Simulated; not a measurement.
## LiF (Griceite, Fm-3m): energy less the reference against strain, fitted and tested on a withheld row

System: LiF (Griceite, Fm-3m), 1 Li and 1 F in the cell. From the study “LiF (Griceite, Fm-3m) under uniaxial strain along [001]”.

Method: DFT LDA, scalar-relativistic, plane waves, PAW; PAW set soft_1. Settings shared by all rows: cutoff 420 eV. The PAW files were made for PBE; the program adapts parts of them to the functional of the run, but their partial waves stay those of PBE, an approximation that was not tested in this session. Only the zone centre was solved, so an instability at another wavevector cannot show here.

Stress is positive in compression; energies are extrapolated to zero smearing, and E0 is that at rest; the edges not held and the atoms are relaxed in each cell.

The table, with one value held back:

| strain (%) | energy less the reference (meV/atom) |
| --- | --- |
| -4 | 5.935 |
| -3 | 3.210 |
| -2 | 1.374 |
| -1 | 0.324 |
| 0 | 0.000 |
| 1 | ? |
| 2 | 1.165 |
| 3 | 2.496 |
| 4 | 4.215 |

Fit the rows given and predict the energy less the reference at strain = 1 %.

**Law.** Counted from rest, the energy starts with the square of the strain, and a cubic term holds the first anharmonic part. In symbols, E = c2 x² + c3 x³, x in %, with energy less the reference in meV/atom.

**Fit.** Least squares on 7 rows gives c2 = 0.31714 and c3 = -0.0134.

| strain (%) | computed | fit | computed − fit |
| --- | --- | --- | --- |
| -4 | 5.935 | 5.9318 | 0.0032 |
| -3 | 3.210 | 3.2161 | -0.0061 |
| -2 | 1.374 | 1.3758 | -0.0018 |
| -1 | 0.324 | 0.3305 | -0.0065 |
| 2 | 1.165 | 1.1614 | 0.0036 |
| 3 | 2.496 | 2.4925 | 0.0035 |
| 4 | 4.215 | 4.2166 | -0.0016 |

The cubic term is negative, so stretching costs less than compression of the same size.

**Prediction.** At strain = 1 % the law predicts 0.3037 meV/atom. The computed value is 0.297 meV/atom, 0.0067 below the prediction. The row lies between fitted rows, so this is an interpolation. The miss is 1.6 times the rms residual of the fit, 0.0042.

Measured cost of this study's runs, whether or not they are used above (LDA, LiF, 2 atoms, cutoff 420 eV), all on 4 threads of Arm Neoverse V1, shared host:

| run | k-mesh | runs | wall time |
| --- | --- | --- | --- |
| cell relaxation | 10×10×10 | 2 | 0.58 to 1.7 s each |
| cell relaxation | 12×12×12 | 9 | 1.1 to 3.1 s each |
| DFPT phonons | 12×12×12 | 9 | 4 to 10 s each |

[Hosts, paths, dates, database ids (printed as entryN), source tags and the programs' standing remarks are cut or masked in the printed files.]
